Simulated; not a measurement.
**The hydrogen interstitial H_i (bond centre, by N) in Al3GaN4 (Pm) at charge +1**

How does the lattice of Al3GaN4 (Pm) respond to H_i (bond centre, by N) at charge +1, and which states lie at the filling edge? The model is a cell of 96 host atoms with 1 H put in.

Program: an electronic-structure code. Level of theory: plane-wave PAW DFT, PBEsol; relaxation and single points of a defect supercell at fixed charge in a uniform background. Results are calculated unless marked as measured.

## Step 1: The starting structure

The cell holds 97 atoms: 36 Al, 12 Ga, 48 N and 1 H. Cell: a = 10.087 Å, b = 9.390 Å, c = 10.836 Å, α = 90.0°, β = 90.0°, γ = 90.0°. It derives from Al3GaN4 (space group Pm). Nearest the centre at fractional (0.531, 0.500, 0.501): H97 at 0.00 Å, N78 at 0.95 Å, Al66 at 0.95 Å, N23 at 2.37 Å, Al73 at 2.39 Å, Al91 at 2.40 Å, Al75 at 2.40 Å, N85 at 2.41 Å. The cell carries charge +1.

The host's dielectric constants go in as inputs: (4.99, 4.79, 4.80) for the electrons alone, (9.98, 8.63, 8.67) with the ions, from a response run on this crystal (DFPT, PBEsol) at that run's own cell.

The cell's shortest repeat is 9.4 Å.

## Step 2: Geometry, PBEsol

Each atom starts 0.05 Å or so off its site in a random direction: a symmetric start keeps its symmetry, and would miss off-centre moves and Jahn–Teller distortions. Forces are taken at one point at (¼, ¼, ¼). The cell holds 1 electron fewer than the neutral one, with a uniform background that keeps it neutral on the whole.

qp1.relax/input.yaml

```yaml
crystal:
  lattice:
    - [5.04346018, 0.0, 0.00012639]
    - [0.0, 3.13005226, 0.0]
    - [-0.00322408, 0.0, 5.41800952]
  atoms:
    - { symbol: Al, position: [0.50022857, 0.5, 0.16733093] }
    - { symbol: Al, position: [0.00091951, 0.5, 0.83480524] }
    - { symbol: Al, position: [0.00108727, 0.0, 0.33169215] }
    - { symbol: Ga, position: [0.49941951, 0.0, 0.66620202] }
    - { symbol: "N", position: [0.11117457, 0.0, 0.66632662] }
    - { symbol: "N", position: [0.12245535, 0.5, 0.16715505] }
    - { symbol: "N", position: [0.6251239, 0.5, 0.84019356] }
    - { symbol: "N", position: [0.62319033, 0.0, 0.32629544] }
  supercell: [2, 3, 2]
  defects:
    - { interstitial: { symbol: H, position: [0.530838, 0.5, 0.500535] } }
total_charge: 1
basis:
  ecutwfc: 420
  xc_grid: 2
hamiltonian:
  xc: pbesol
kpoints:
  mp_grid: { grid: [1, 1, 1], shift: [0.25, 0.25, 0.25] }
scf:
  occupations: { method: fixed }
  max_iter: 100
output:
  forces: true
  charged_corrections: { epsilon: [4.99, 4.79, 4.8], static_epsilon: [9.98, 8.63, 8.67] }
relax:
  f_tol: 0.02
  max_steps: 80
  random_displacement: { amplitude: 0.05, seed: 7167 }
checkpoint:
  write: "../qp1.relax.run"
  compress: false
  write_wavefunctions: true
  write_every: 100000
```

The run is started by

```
> dft run input.yaml --threads 4 --pin off --max-ram 7536MiB --backend cpu --events-out ev --progress --plain --runs-dir out
```

Numbers of over 12 decimals in the logs are rounded to 6 here.

Log:

```text
[... repeated set-up lines and file paths are left out, and long positions are rounded to six places ...]
Engine: dft, aarch64-unknown-linux-gnu
Pseudopotentials: kind: paw
Pseudopotential: Al, paw, valence charge 3, recommended cutoff 420 eV (normal), Al.paw
Pseudopotential: Ga, paw, valence charge 13, recommended cutoff 420 eV (normal), Ga.paw
Pseudopotential: N, paw, valence charge 5, recommended cutoff 420 eV (normal), N.paw
Pseudopotential: H, paw, valence charge 1, recommended cutoff 420 eV (normal), H.paw
Functional definition: PBEsol
  exchange = pbesol_x
  correlation = pbesol_c
Crystal: 97 atoms, lattice volume = 1026.364 Å³
Basis set: ecut = 420 eV, 20007 PW (Γ), exchange–correlation on 144×128×150 points (8 copies of the dense FFT grid, shifted against one another)
Bands: 349, of which v1, the nominal top of the filled ones, is band 252 counted from 1 (251 counted from 0)
Symmetry: 1 space group operations
k-points: 1
Non-local potential: Al, projectors of the file, l = 0: 2, l = 1: 2, l = 2: 1
Non-local potential: Ga, projectors of the file, l = 0: 2, l = 1: 2, l = 2: 3, l = 3: 1
Non-local potential: N, projectors of the file, l = 0: 2, l = 1: 2, l = 2: 1
Non-local potential: H, projectors of the file, l = 0: 2, l = 1: 1
PAW form: soft (Blöchl's): semilocal exchange-correlation on the pseudo side does not see the compensation charge
PAW frozen core: Al, regenerated for the run's functional, and the local potential with it (the file was generated under x = pbe(κ = 0.804, μ = 0.219515), c = pbe(β = 0.066725))
PAW frozen core: Ga, regenerated for the run's functional, and the local potential with it (the file was generated under x = pbe(κ = 0.804, μ = 0.219515), c = pbe(β = 0.066725))
PAW frozen core: N, regenerated for the run's functional, and the local potential with it (the file was generated under x = pbe(κ = 0.804, μ = 0.219515), c = pbe(β = 0.066725))
PAW one-centre angular grid: Al, 110 points (default); XC on 64 Gauss nodes
PAW one-centre angular grid: Ga, 590 points (default); XC on 64 Gauss nodes
PAW one-centre angular grid: N, 110 points (default); XC on 64 Gauss nodes
PAW one-centre angular grid: H, 110 points (default); XC on 64 Gauss nodes
Initial density: superposition of atomic densities (neutral atoms scaled as one to the charged cell's electrons: chi_scale 0, normalization atom), corrected by the library's trained network
Initial wavefunctions: pseudopotential atomic-orbital guess
Functional: x = pbesol(κ = 0.804, μ = 0.123457), c = pbesol(β = 0.046)
SCF iter   1: F=—  HF=-82100.609669 eV  |F-HF|=—  |Δ(HF+E_count)|=         —  Δρ=1.29e-2  dr2=2.92e0  ethr=1.77e-3  ⟨swp⟩=5.0  Hψ=1310  notcnv=0  defer=95
preconditioner: auto → Resta (q_TF=auto, 2.423 Å⁻¹)  ε∞=4.1  [insulator: Δε(μ)=4.154 eV  Ē_g=14.773 eV  n_scr=252 (ndim 8)  ℏωp=26.0 eV  f_vac=0.000  ε∞_Penn≈4.1]
SCF iter   2: F=—  HF=-82099.790041 eV  |F-HF|=—  |Δ(HF+E_count)|=   8.20e-1  Δρ=4.05e-3  dr2=3.41e-1  ethr=5.79e-4  ⟨swp⟩=3.0  Hψ=614  notcnv=0  defer=95
SCF iter   3: F=—  HF=-82099.672627 eV  |F-HF|=—  |Δ(HF+E_count)|=   1.17e-1  Δρ=1.82e-3  dr2=5.97e-2  ethr=6.77e-5  ⟨swp⟩=4.0  Hψ=514  notcnv=0  defer=95
SCF iter   4: F=—  HF=-82099.653054 eV  |F-HF|=—  |Δ(HF+E_count)|=   1.96e-2  Δρ=7.56e-4  dr2=5.50e-3  ethr=1.18e-5  ⟨swp⟩=4.0  Hψ=765  notcnv=0  defer=95
SCF iter   5: F=—  HF=-82099.649722 eV  |F-HF|=—  |Δ(HF+E_count)|=   3.33e-3  Δρ=2.81e-4  dr2=8.83e-4  ethr=1.09e-6  ⟨swp⟩=2.0  Hψ=599  notcnv=0  defer=95
SCF iter   6: F=—  HF=-82099.649326 eV  |F-HF|=—  |Δ(HF+E_count)|=   3.96e-4  Δρ=7.35e-5  dr2=6.95e-5  ethr=1.75e-7  ⟨swp⟩=3.0  Hψ=455  notcnv=0  defer=95
SCF iter   7: F=—  HF=-82099.649317 eV  |F-HF|=—  |Δ(HF+E_count)|=   8.91e-6  Δρ=4.28e-5  dr2=1.76e-5  ethr=1.98e-9  ⟨swp⟩=5.0  Hψ=1110  notcnv=0
SCF iter   8: F=-82099.649314 eV  HF=-82099.649315 eV  |F-HF|=3.06e-7  |Δ(HF+E_count)|=   2.43e-6  Δρ=1.11e-5  dr2=1.12e-6  ethr=1.98e-9  ⟨swp⟩=4.0  Hψ=1011  notcnv=0
SCF 1 converged in 8 iterations: F = -82099.649314 eV  dr2 = 1.12e-6
  greatest PAW one-centre occupation: 0.996 electrons in one spin orbital (limit 2), on the Ga atom at site 27 (counted from 0), in its partial waves of l = 2
relax step   1: F+E_penalty+E_count = -82099.64931443 eV  Δ(F+E_penalty+E_count) = +0.000e0 eV  max|allowed force component| = 3.609e1 eV/Å  Δτ_max = 0.0000 Å  (8 SCF iters, dr2 threshold 1.00e-5 eV, accepted)
[... the SCF cycles and remarks between the steps are left out from here to the last step ...]
relax step   2: F+E_penalty+E_count = -82106.67416968 eV  Δ(F+E_penalty+E_count) = -7.025e0 eV  max|allowed force component| = 1.654e1 eV/Å  Δτ_max = 0.1063 Å  (6 SCF iters, dr2 threshold 1.00e-4 eV, accepted)
relax step   3: F+E_penalty+E_count = -82110.21153519 eV  Δ(F+E_penalty+E_count) = -3.537e0 eV  max|allowed force component| = 6.548e0 eV/Å  Δτ_max = 0.1901 Å  (6 SCF iters, dr2 threshold 1.00e-4 eV, accepted)
relax step   4: F+E_penalty+E_count = -82111.25293458 eV  Δ(F+E_penalty+E_count) = -1.041e0 eV  max|allowed force component| = 2.454e0 eV/Å  Δτ_max = 0.2000 Å  (5 SCF iters, dr2 threshold 1.00e-4 eV, accepted)
relax step   5: F+E_penalty+E_count = -82111.56906495 eV  Δ(F+E_penalty+E_count) = -3.161e-1 eV  max|allowed force component| = 1.104e0 eV/Å  Δτ_max = 0.1952 Å  (5 SCF iters, dr2 threshold 1.00e-4 eV, accepted)
relax step   6: F+E_penalty+E_count = -82111.64770816 eV  Δ(F+E_penalty+E_count) = -7.864e-2 eV  max|allowed force component| = 6.920e-1 eV/Å  Δτ_max = 0.2000 Å  (5 SCF iters, dr2 threshold 1.00e-4 eV, accepted)
relax step   7: F+E_penalty+E_count = -82111.73920531 eV  Δ(F+E_penalty+E_count) = -9.150e-2 eV  max|allowed force component| = 6.839e-1 eV/Å  Δτ_max = 0.2000 Å  (5 SCF iters, dr2 threshold 9.69e-5 eV, accepted)
relax step   8: F+E_penalty+E_count = -82111.82263241 eV  Δ(F+E_penalty+E_count) = -8.343e-2 eV  max|allowed force component| = 1.384e0 eV/Å  Δτ_max = 0.1952 Å  (5 SCF iters, dr2 threshold 1.00e-4 eV, accepted)
relax step   9: F+E_penalty+E_count = -82111.89547875 eV  Δ(F+E_penalty+E_count) = -7.285e-2 eV  max|allowed force component| = 1.402e-1 eV/Å  Δτ_max = 0.2000 Å  (5 SCF iters, dr2 threshold 1.00e-4 eV, accepted)
relax step  10: F+E_penalty+E_count = -82111.88144802 eV  Δ(F+E_penalty+E_count) = +1.403e-2 eV  max|allowed force component| = 3.504e-1 eV/Å  Δτ_max = 0.0284 Å  (6 SCF iters, dr2 threshold 1.23e-6 eV, rejected (line search))
SCF iter   1: F=—  HF=-82111.904023 eV  |F-HF|=—  |Δ(HF+E_count)|=         —  Δρ=1.29e-3  dr2=1.10e-2  ethr=2.19e-5  ⟨swp⟩=5.0  Hψ=684  notcnv=0  defer=95
SCF iter   2: F=—  HF=-82111.901263 eV  |F-HF|=—  |Δ(HF+E_count)|=   2.76e-3  Δρ=6.20e-4  dr2=2.48e-3  ethr=2.17e-6  ⟨swp⟩=2.0  Hψ=466  notcnv=0  defer=95
SCF iter   3: F=—  HF=-82111.900663 eV  |F-HF|=—  |Δ(HF+E_count)|=   6.00e-4  Δρ=1.68e-4  dr2=2.58e-4  ethr=4.91e-7  ⟨swp⟩=2.0  Hψ=508  notcnv=0  defer=95
SCF iter   4: F=—  HF=-82111.900590 eV  |F-HF|=—  |Δ(HF+E_count)|=   7.28e-5  Δρ=4.65e-5  dr2=2.38e-5  ethr=5.12e-8  ⟨swp⟩=2.0  Hψ=508  notcnv=0  defer=93
SCF iter   5: F=—  HF=-82111.898781 eV  |F-HF|=—  |Δ(HF+E_count)|=   1.81e-3  Δρ=1.78e-5  dr2=3.16e-6  ethr=4.72e-9  ⟨swp⟩=2.0  Hψ=508  notcnv=0  defer=93
SCF iter   6: F=—  HF=-82111.898780 eV  |F-HF|=—  |Δ(HF+E_count)|=   9.27e-7  Δρ=5.86e-6  dr2=2.84e-7  ethr=6.28e-10  ⟨swp⟩=2.0  Hψ=508  notcnv=0  defer=93
SCF iter   7: F=-82111.898780 eV  HF=-82111.898780 eV  |F-HF|=3.22e-8  |Δ(HF+E_count)|=   1.20e-8  Δρ=1.84e-6  dr2=3.36e-8  ethr=1.98e-11  ⟨swp⟩=4.0  Hψ=965  notcnv=0
SCF 11 converged in 7 iterations: F = -82111.898780 eV  dr2 = 3.36e-8
relax step  11: F+E_penalty+E_count = -82111.89877959 eV  Δ(F+E_penalty+E_count) = -3.301e-3 eV  max|allowed force component| = 1.811e-2 eV/Å  Δτ_max = 0.0142 Å  (7 SCF iters, accepted)
NSCF: frozen V_eff on 1 k-points
the band table was solved once a step of the walk had ended and its energy, with any forces and stress, was formed, with the checks that follow a solve (1647 applications of the Hamiltonian). They found nothing against the state; [...]
SCF converged after 7 iterations
Free energy (F): -82111.898780 eV
Harris-Foulkes:  -82111.898780 eV  (|F-HF|=3.22e-8)
Internal energy: -82111.898780 eV  (E = F + TS)
E sigma→0 (E₀):  -82111.898780 eV
Fermi energy:    7.565852 eV
--- Per-component energies (eV) ---
  E_band       = 271.107787
  E_kinetic    = 8678.461610
  E_local      = -37994.024199  (includes V_loc(G=0)·N_el)
  E_nonlocal   = 7710.494369
  E_hartree    = 16719.365764
  E_xc         = -5157.292977
  E_vxc        = -5475.567950  (∫ρ·V_xc dr)
  E_paw        = -45711.854689  (= ΣΔE_a)
  E_vpaw       = -6086.989343  (= ΣTr[D̂ρ^β])
  E_aug_tail   = 0.002440  (compensation charges beyond the density's cutoff)
  E_ewald      = -26369.444579
  E_core_change = 12.393482  (= ΣΔE_core)
  E_smearing   = -0.000000  (= −TS)
  E_closure    = -0.000000  (closes the sum)
  E_deformation_potential = 17.420058  (in the stress; not in F)
  Σ components = -82111.898780   (vs F -82111.898780, Δ=0.00e0)
--- Forces (eV/Å), atoms counted from 1 ---
  atom   1  Al    -0.00138782    -0.00040843    -0.00097385
  atom   2  Al    -0.00073096     0.00182020     0.00062116
  [... 20 atoms left out ...]
  atom  23  N      0.00782457     0.00375638     0.00360499
  [... 1 atom left out ...]
  atom  25  Al    -0.01205336    -0.00128646     0.00270827
  [... 40 atoms left out ...]
  atom  66  Al    -0.00142986    -0.00035429    -0.00077140
  [... 2 atoms left out ...]
  atom  69  N     -0.00061811     0.00076818     0.00196087
  [... 3 atoms left out ...]
  atom  73  Al    -0.01195147    -0.00037558    -0.00439065
  [... 1 atom left out ...]
  atom  75  Al    -0.00111774    -0.00311123     0.00359796
  [... 2 atoms left out ...]
  atom  78  N     -0.00896768     0.00568555    -0.00166806
  [... 6 atoms left out ...]
  atom  85  N     -0.00068211    -0.00002965     0.00111563
  [... 5 atoms left out ...]
  atom  91  Al    -0.00001142     0.00252919     0.00192347
  [... 5 atoms left out ...]
  atom  97  H      0.01810957    -0.00540322    -0.00137207
  max |Σ_I F_I| component: 1.89e-4 eV/Å
--- Charged-cell corrections in eV (Makov–Payne, q = +1.000 e, ε = [9.980, 8.630, 8.670]) ---
  F (periodic)     = -82111.898780  (uncorrected; the corrections below are reported, never added to it)
  E_corr1          = +0.221687  (monopole, q²α_M/2ε̄L, of the cell on which ε is isotropic)
  F Makov-Payne    = -82111.677093  (F + E_corr1; no measured alignment; for a localised charge, not one spread in a band: unchecked)
  no potential alignment in this run, which stands beside a crystal: run the host's input off dft write-host-input, and read the two finished runs by dft place-levels (neither reads a slab, a wire or a sheet, whose cell leaves a vacuum)
--- Band table (eV) ---
  k-point 0: bands = ["-8.5746", "-7.3970", "-7.1214", "-7.0670", [... 341 left out ...] "17.4530", "17.4815", "17.5247", "17.5752"]
--- Relaxed structure (11 steps of the walk, 10 accepted, 0 SCFs on fresh bases) ---
  F+E_penalty+E_count = -82111.89877959 eV   max|allowed force component| = 1.811e-2 eV/Å
  atoms:
    - { symbol: Al, position: [0.250970, 0.166789, 0.082474] }
    - { symbol: Al, position: [0.001621, 0.166780, 0.415846] }
    [... 20 atoms left out ...]
    - { symbol: N, position: [0.315515, 0.500247, 0.420636] }
    [... 1 atom left out ...]
    - { symbol: Al, position: [0.243449, 0.500125, 0.582390] }
    [... 40 atoms left out ...]
    - { symbol: Al, position: [0.502332, 0.500137, 0.402000] }
    [... 2 atoms left out ...]
    - { symbol: N, position: [0.557439, 0.331473, 0.329799] }
    [... 3 atoms left out ...]
    - { symbol: Al, position: [0.755029, 0.500433, 0.582115] }
    [... 1 atom left out ...]
    - { symbol: Al, position: [0.501690, 0.321555, 0.670844] }
    [... 2 atoms left out ...]
    - { symbol: N, position: [0.556213, 0.500170, 0.582264] }
    [... 6 atoms left out ...]
    - { symbol: N, position: [0.557414, 0.668943, 0.329879] }
    [... 5 atoms left out ...]
    - { symbol: Al, position: [0.502002, 0.679469, 0.671234] }
    [... 5 atoms left out ...]
    - { symbol: H, position: [0.452558, 0.502105, 0.578862] }
```

Wall time 3.3 min (4 threads of Arm Neoverse V1, shared host); peak memory 2.2 GiB; 13 min of CPU time.

Relaxation path:

| step | energy less that of the first step (eV) | largest force component (eV/Å) |
| --- | --- | --- |
| 1 | 0.0000 | 36.0940 |
| 2 | -7.0249 | 16.5372 |
| 3 | -10.5622 | 6.5476 |
| 4 | -11.6036 | 2.4544 |
| 5 | -11.9198 | 1.1039 |
| 6 | -11.9984 | 0.6920 |
| 7 | -12.0899 | 0.6839 |
| 8 | -12.1733 | 1.3842 |
| 9 | -12.2462 | 0.1402 |
| 10 | -12.2321 | 0.3504 |
| 11 | -12.2495 | 0.0181 |

Relaxation step 10 was tried and not accepted.

The atoms that moved most (Å, from the sites as typed, ahead of the random displacement, the mean shift of all atoms taken out):

| atom | dx | dy | dz | length |
| --- | --- | --- | --- | --- |
| H97 | -0.790 | 0.017 | 0.855 | 1.164 |
| Al66 | 0.019 | -0.002 | -0.161 | 0.162 |
| Al91 | 0.015 | 0.117 | 0.064 | 0.135 |
| Al75 | 0.012 | -0.113 | 0.060 | 0.129 |
| Al25 | -0.067 | -0.002 | -0.008 | 0.068 |
| N78 | -0.050 | -0.001 | -0.008 | 0.051 |
| Al73 | 0.050 | 0.001 | -0.011 | 0.051 |
| N69 | 0.019 | -0.020 | -0.030 | 0.041 |

The largest force component ends at 0.0181 eV/Å, within the tolerance of 0.02 eV/Å. The energy fell by 12.25 eV, counted from the randomly displaced start.

Neighbours of H97 at the end:

| atom | distance (Å) |
| --- | --- |
| N78 | 1.046 |
| Al66 | 1.982 |
| Al91 | 2.006 |
| Al75 | 2.028 |
| Al25 | 2.110 |
| N23 | 2.202 |
| N48 | 2.258 |
| N32 | 2.285 |

[end of part 1 of 2]

[Logs are printed without paths, hosts, clocks, repeated set-up lines and the standing remarks that a program may print on its own settings, such as how far it seeks lower states.]

[Hosts, paths, dates, database ids (printed as entryN), source tags and the programs' standing remarks are cut or masked in the printed files.]

[A defect's name tells the site on which it was built; relaxed atoms can leave that site.]

[For some hosts the program warned that the k-mesh of the response run may be too coarse for force constants and the static dielectric constant; such warnings are not shown here.]
